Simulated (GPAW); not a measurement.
An input for GPAW 26.7.0 (BaO (Fm-3m)):

```python
import json
import numpy as np
from gpaw.mpi import world
from gpaw.response.g0w0 import G0W0

gw = G0W0('full.gpw',
    filename='gw',
    kpts=[0, 5],
    bands=(6, 10),
    ecut=125,
    nbands=131,
    integrate_gamma='WS',
    ppa=True)
gw.calculate()
res = {mode: {k: v for k, v in r.items() if k != 'sigma_eskwn'}
       for mode, r in gw.all_results.items()}

if world.rank == 0:
    with open('result.json', 'w') as f:
        json.dump(res, f, default=lambda x: x.tolist())
```

The database entry behind the starting cell differs from later determinations by our own check (about 0.7 % short), so it need not match the best structure at ambient conditions.

```sh
mpirun -n 4 gpaw python run.py
```

The stored states that it reads are on a 4×4×4 mesh. It takes space group Fm-3m (No. 225, cubic). Conventional cell: a = 5.500 Å, b = 5.500 Å, c = 5.500 Å, α = 90.00°, β = 90.00°, γ = 90.00°. Nearest to Ba lie 6 O at 2.75 Å. Nearest to O lie 6 Ba at 2.75 Å. Farther neighbours and most contacts between anions are not listed.

Question: Estimate wall time and host memory on 4 MPI ranks of Intel Xeon Platinum 8375C at 2.90GHz (Ice Lake), shared host.

It took 30 s; on shared hardware allow 15 s to 59 s. Peak host memory was 1.2 GiB.

The screening grows as filled bands × empty bands × pairs of k points, times the square of the screening basis for the matrix.

[Paths, hosts, dates, memory and timing lines, banners, echoed tables and standing remarks are left out of the program output.]

[Logs are printed without paths, hosts, clocks, repeated set-up lines and the standing remarks that a program may print on its own settings, such as how far it seeks lower states.]

[Runs of the session that timed out or met a known fault of the program may be left out.]

[Hosts, paths, dates, database ids (printed as entryN), source tags and the programs' standing remarks are cut or masked in the printed files.]
